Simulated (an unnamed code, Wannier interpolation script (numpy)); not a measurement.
# Strain and the Hall conductivities of CaPd, part 2 of 2

How sensitive is the Hall response of CaPd to the lattice?

unnamed code; PBEsol, plane waves, spinors with spin–orbit coupling; Wannier interpolation.

So far, spin Hall conductivity: step 4 (interpolation on dense meshes) 142; step 7 (Berry-phase sums) 151.

## (8) SCF on spinors, the unnamed code

Level of this step: PBEsol plane-wave DFT on spinors with spin-orbit coupling, PAW potentials (unnamed code).

The cell is changed (volume strain -0.060, counted from the unstrained cell), and the chain is run anew.

The cell differs from the one that the last finished run ended in (a 3.470 → 3.434 Å, b 3.470 → 3.434 Å, c 3.470 → 3.434 Å).

input.yaml reads:

```yaml
crystal:
  lattice:
    - [3.4341208, 0.0, 0.0]
    - [0.0, 3.4341208, 0.0]
    - [0.0, 0.0, 3.4341208]
  atoms:
    - { symbol: Ca, position: [0.0, 0.0, 0.0] }
    - { symbol: Pd, position: [0.5, 0.5, 0.5] }
kpoints:
  mp_grid: { grid: [6, 6, 6] }
  band_path:
    path:
      - [0.0, 0.0, 0.0]
      - [0.0, 0.5, 0.0]
      - [0.5, 0.5, 0.0]
      - [0.0, 0.0, 0.0]
      - [0.5, 0.5, 0.5]
      - [0.0, 0.5, 0.0]
    npoints: 15
scf:
  occupations: { method: fermi_dirac, width: 0.05 }
  n_extra_bands: 26
  max_iter: 120
hamiltonian:
  xc: pbesol
magnetization:
  noncollinear: true
  spin_orbit: true
output:
  write_bands: true
  eigenvalues: true
checkpoint:
  write: ck
```

Started as:

```sh
dft run input.yaml --threads 4 --pin off --max-ram 9216MiB --backend cpu --events-out ev --progress --plain --runs-dir out
```

Numbers of over 12 decimals in the logs are rounded to 6 here.

Log:

```text
[...]
Crystal: 2 atoms, lattice volume = 40.499 Å³
Basis set: ecut = 420 eV, 751 PW (Γ)
Bands: 54, of which v1, the nominal top of the filled ones, is band 28 counted from 1 (27 counted from 0)
Symmetry: 48 space group operations + 48 with time reversal
[...]
k-points: 20 of 216
Projection manifold: j_resolved (fully-relativistic pseudo-atomic orbitals)
[...]
k-point 0: bands = [... 24 lower, 10.4035, 10.4035, 10.6613, 10.6613, 15.6726, 15.6726, 15.6726, 15.6726, ... 22 higher]
  k-point 1: bands = [... 24 lower, 10.3998, 10.3998, 10.6403, 10.6403, 15.4663, 15.4663, 15.4841, 15.4841, ... 22 higher]
  k-point 2: bands = [... 24 lower, 10.3392, 10.3392, 10.6641, 10.6641, 14.0053, 14.0053, 15.0296, 15.0296, ... 22 higher]
  k-point 19: bands = [... 24 lower, 11.1670, 11.1670, 12.7667, 12.7667, 12.9890, 12.9890, 12.9890, 12.9890, ... 22 higher]
[key lines of the parts left out:]
SCF converged after 12 iterations
Magnetization: |M| = 0.0000 μB,  M = (+0.0000, +0.0000, +0.0000) μB
Free energy (F): -8703.623656 eV
Fermi energy:    12.393539 eV
```

Elapsed: 6.7 s, on 4 threads of Intel Xeon Platinum 8259CL at 2.50GHz (Skylake/Cascade Lake), shared host; peak memory 0.55 GiB.

This step gave:

- Fermi energy: 12.39 eV

The run, held to time reversal, converged; its Fermi energy lies at 12.39 eV on this program's zero.

## (9) The Wannier set

The Wannier step is made anew for this run.

Trial orbitals: Ca 4s, Ca 4p, Ca 3d, Pd 5s, Pd 5p and Pd 4d (36 spinor functions). The windows are counted from the Fermi energy of the run before: outer to 33.5 eV above it, frozen to 3.0 eV.

input.yaml, the sections that differ from step 8:

```yaml
kpoints:
  mp_grid: { grid: [6, 6, 6] }
checkpoint:
  read: ck
output:
  wannier:
    kmesh: [4, 4, 4]
    projections:
      - { species: Ca, l: s, shell: 4 }
      - { species: Ca, l: p, shell: 4 }
      - { species: Ca, l: d, shell: 3 }
      - { species: Pd, l: s, shell: 5 }
      - { species: Pd, l: p, shell: 5 }
      - { species: Pd, l: d, shell: 4 }
    seedname: w
    disentanglement:
      window: [6.99, 45.88]
      frozen_window: [6.99, 15.39]
      conv_tol: 1.0e-07
      mix: 1.0
    minimise: true
    conv_tol: 1.0e-05
    max_iter: 1500
    write_tb: true
# crystal, scf, hamiltonian, magnetization: as in step 8
```

Log:

```text
[...]
Crystal: 2 atoms, lattice volume = 40.499 Å³
Basis set: ecut = 420 eV, 751 PW (Γ)
Bands: 54, of which v1, the nominal top of the filled ones, is band 28 counted from 1 (27 counted from 0)
Symmetry: 48 space group operations + 48 with time reversal
[...]
k-points: 20 of 216
Projection manifold: j_resolved (fully-relativistic pseudo-atomic orbitals)
[...]
k-point 2: bands = [... 24 lower, 10.3392, 10.3392, 10.6641, 10.6641, 14.0053, 14.0053, 15.0296, 15.0296, ... 22 higher]
  k-point 19: bands = [... 24 lower, 11.1669, 11.1669, 12.7667, 12.7667, 12.9890, 12.9890, 12.9890, 12.9890, ... 22 higher]
Wannier search: line search 1 of at most 1500: gauge-dependent spread (as the search counts it) 21.0616714 Å², largest recent change 1.2e1 Å² and fall left 1.6e-1 Å² against conv_tol 1.0e-5 Å², 0 stops escaped
[key lines of the parts left out:]
SCF converged after 3 iterations
Magnetization: |M| = 0.0000 μB,  M = (+0.0000, +0.0000, +0.0000) μB
Free energy (F): -8703.623656 eV
Fermi energy:    12.393525 eV
```

Wall time 13 s (4 threads); peak memory 0.58 GiB.

Numbers from this step:

* gauge-invariant spread: 33.30 Å²
* total spread: 40.55 Å²
* line searches of the spread: 34
* subspace iterations: 46
* mean miss of frozen states between mesh points: 0.006454 eV

The run warns that some states missed the solver's threshold; the test on the path below shows whether that reached the model.

## (10) Interpolation on dense meshes

The script again builds its own model from the overlaps and sums it.

berry.in reads:

```
seed = w
model = projections
fermi_energy = 12.39354
temperature = 100
threads = 4
electrons = 12
meshes = 24 24 24  48 48 48  72 72 72
reduce_mesh = true
outer_window = 6.99 45.57
frozen_window = 6.99 15.39
subspace_iterations = 15
spread_steps = 150
start = atomic
broadening = 0.1
bands_file = bands.tsv
path = 0 0 0  0 0.5 0  0.5 0.5 0  0 0 0  0.5 0.5 0.5  0 0.5 0
check_window = 1.5
```

Started as:

```sh
python berry.py berry.in
```

Log:

```text
Wannier interpolation of Berry-phase quantities

 bands 84, functions 36, k-points 64 (4 4 4), neighbours 6
 states in the outer window: 58 to 66; frozen: 12 to 16
 subspace: Omega_I = 33.2712 A^2 after 15 iterations; least singular value of the projections 1.66e-02; spread descent 41 steps; share on the trial orbitals 0.9814
 total spread 53.6597 A^2
   n      centre (A)                     spread (A^2)
   1   -0.0001    0.0000    0.0000     1.9449
   2    0.0000   -0.0001    0.0000     1.9449
   3    0.0000    0.0000    0.0000     2.5439
   4    0.0000    0.0000    0.0000     2.5439
   5    0.0001    0.0000    0.0000     2.5443
   6   -0.0001    0.0000    0.0000     2.5443
[...]
sums are averaged over 96 operations of the point group (48 with time reversal)
 Fermi level of the model for 12 electrons at 100 K: 12.5667 eV (+173 meV from the typed one)

 bands on the path within 1.5 eV of the Fermi level: miss against the run's own, r.m.s. 31.6 meV, largest 145 meV (392 levels)
 model ready after 12 s

 anomalous Hall conductivity at the Fermi level (S/cm)
   mesh            T = 0: yz          zx          xy    |  T: yz          zx          xy       seconds   points summed
   24   24   24          0.0         0.0         0.0  |         0.0         0.0         0.0      14.5     13824
   48   48   48          0.0         0.0         0.0  |         0.0         0.0         0.0       5.4      5376
   72   72   72          0.0         0.0         0.0  |         0.0         0.0         0.0      12.9     14080
 mesh 24 24 24: spin Hall z:xy x:yz y:zx     163.8     163.8     163.8; orbital    -640.5    -640.5    -640.5; Nernst   0.000   0.000   0.000
 mesh 48 48 48: spin Hall z:xy x:yz y:zx     162.2     162.2     162.2; orbital    -646.8    -646.8    -646.8; Nernst   0.000   0.000   0.000
 mesh 72 72 72: spin Hall z:xy x:yz y:zx     160.1     160.1     160.1; orbital    -641.4    -641.4    -641.4; Nernst   0.000   0.000   0.000
 largest part removed by the averaging on the shifted mesh 24 24 24 (noise of model and mesh): ahc 0, shc 10, ohc 118

 at the Fermi level, T = 100 K: states below 11.998, density of states 0.809 /eV a cell
[...]
plasma energies xx yy zz (eV):    5.176    5.176    5.176
[...]
spin Hall conductivity ((hbar/e) S/cm); rows current, columns field
   x         0.0        0.0        0.0
             0.0        0.0      160.1
             0.0     -160.1        0.0
   y         0.0        0.0     -160.1
             0.0        0.0        0.0
           160.1        0.0        0.0
   z         0.0      160.1        0.0
          -160.1        0.0        0.0
             0.0        0.0        0.0
 orbital (atom-centred) Hall conductivity ((hbar/e) S/cm); rows current, columns field
   x         0.0        0.0        0.0
             0.0        0.0     -641.4
             0.0      641.4        0.0
   y         0.0        0.0      641.4
             0.0        0.0        0.0
          -641.4        0.0        0.0
   z         0.0     -641.4        0.0
           641.4        0.0        0.0
             0.0        0.0        0.0
[...]
done after 45 s
```

It took 45 s on 4 threads; peak memory 0.32 GiB.

Counting electrons on the dense mesh moves the Fermi energy by +173 meV from the typed one; the mesh and smearing of the self-consistent run and the miss of the model all enter. All sums of the script use the moved value.

The model follows the run's bands within 1.5 eV of the Fermi energy to 32 meV r.m.s. and 145 meV at worst, inside the 50 and 400 meV that were set as limits.

On the meshes from coarse to fine the spin Hall component z:xy at 100 K reads 164, 162 and 160 (hbar/e) S/cm. The last step changes it by about 1 %, so at the Fermi energy the sum has settled for this model.

## (11) The runs together

| run | spin Hall conductivity ((hbar/e) S/cm) | miss along the path near the Fermi energy, r.m.s. (eV) | core-minutes |
| --- | --- | --- | --- |
| unstrained | 142 | 0.0291 | 6.2 |
| volume strain -0.030 | 151 | 0.0311 | 4.0 |
| volume strain -0.060 | 160 | 0.0316 | 4.3 |

The runs together, line z:xy. Spin Hall conductivity, z:xy against shift of the Fermi energy, zero at the neutral filling; values in (hbar/e) S/cm:

| shift of the Fermi energy (eV) | unstrained | volume strain -0.030 | volume strain -0.060 |
| --- | --- | --- | --- |
| -1.50 | 194 | 174 | 158 |
| -1.35 | 163 | 151 | 136 |
| -1.20 | 140 | 130 | 120 |
| -1.05 | 126 | 120 | 112 |
| -0.95 | 122 | 117 | 111 |
| -0.80 | 127 | 121 | 116 |
| -0.65 | 151 | 144 | 138 |
| -0.50 | 247 | 226 | 215 |
| -0.35 | 959 | 1059 | 1009 |
| -0.20 | 236 | 264 | 278 |
| -0.05 | 153 | 164 | 172 |
| 0.00 | 142 | 151 | 160 |
| 0.05 | 136 | 145 | 157 |
| 0.20 | 136 | 154 | 192 |
| 0.35 | 183 | 190 | 197 |
| 0.50 | 165 | 135 | 112 |
| 0.65 | 83.5 | 79.9 | 75.6 |
| 0.80 | 67.4 | 64.9 | 62.6 |
| 0.95 | 61.4 | 58.7 | 55.7 |
| 1.05 | 58.7 | 55 | 51.4 |
| 1.20 | 51.2 | 47.3 | 43.2 |
| 1.35 | 21.9 | 24.2 | 22.8 |
| 1.50 | -75.7 | -59 | -45.2 |

The three components z:xy, x:yz and y:zx, in (ħ/e) S/cm:

| run | z:xy | x:yz | y:zx |
| --- | --- | --- | --- |
| unstrained | 142 | 142 | 142 |
| volume strain -0.030 | 151 | 151 | 151 |
| volume strain -0.060 | 160 | 160 | 160 |

## (12) Outcome

```
spin Hall conductivity z:xy, unstrained           : 142 (hbar/e) S/cm
spin Hall conductivity z:xy, volume strain -0.030 : 151 (hbar/e) S/cm
spin Hall conductivity z:xy, volume strain -0.060 : 160 (hbar/e) S/cm
```

In words: The three components, equal by symmetry, span 142 to 160 (ħ/e) S/cm over the 3 runs whose values stand. Atoms moved with the cell and were not relaxed. The key l_leaves_out is set in some of the runs alone, so the orbital Hall values in their logs rest on different operators. Some of the Wannier steps also ran the program's own minimisation, which adds to their cost and isn't used in the sums. Only the intrinsic part is computed; wherever there are carriers, scattering adds side-jump and skew parts of either sign. The cell comes from a database of computed structures and need not be a phase that has been made.

[Logs and program files are shortened in this print: banners, set-up blocks, solver, clock and traceback lines can be left out without a mark of their own.]

[Logs are printed without paths, hosts, clocks, repeated set-up lines and the standing remarks that a program may print on its own settings, such as how far it seeks lower states.]

[Hosts, paths, dates, database ids (printed as entryN), source tags and the programs' standing remarks are cut or masked in the printed files.]

[Where a cell is said to come from a database of computed structures, the database is the Materials Project.]

[Lattice constants of own cells that a recipe calls measured were typed without a cited source.]
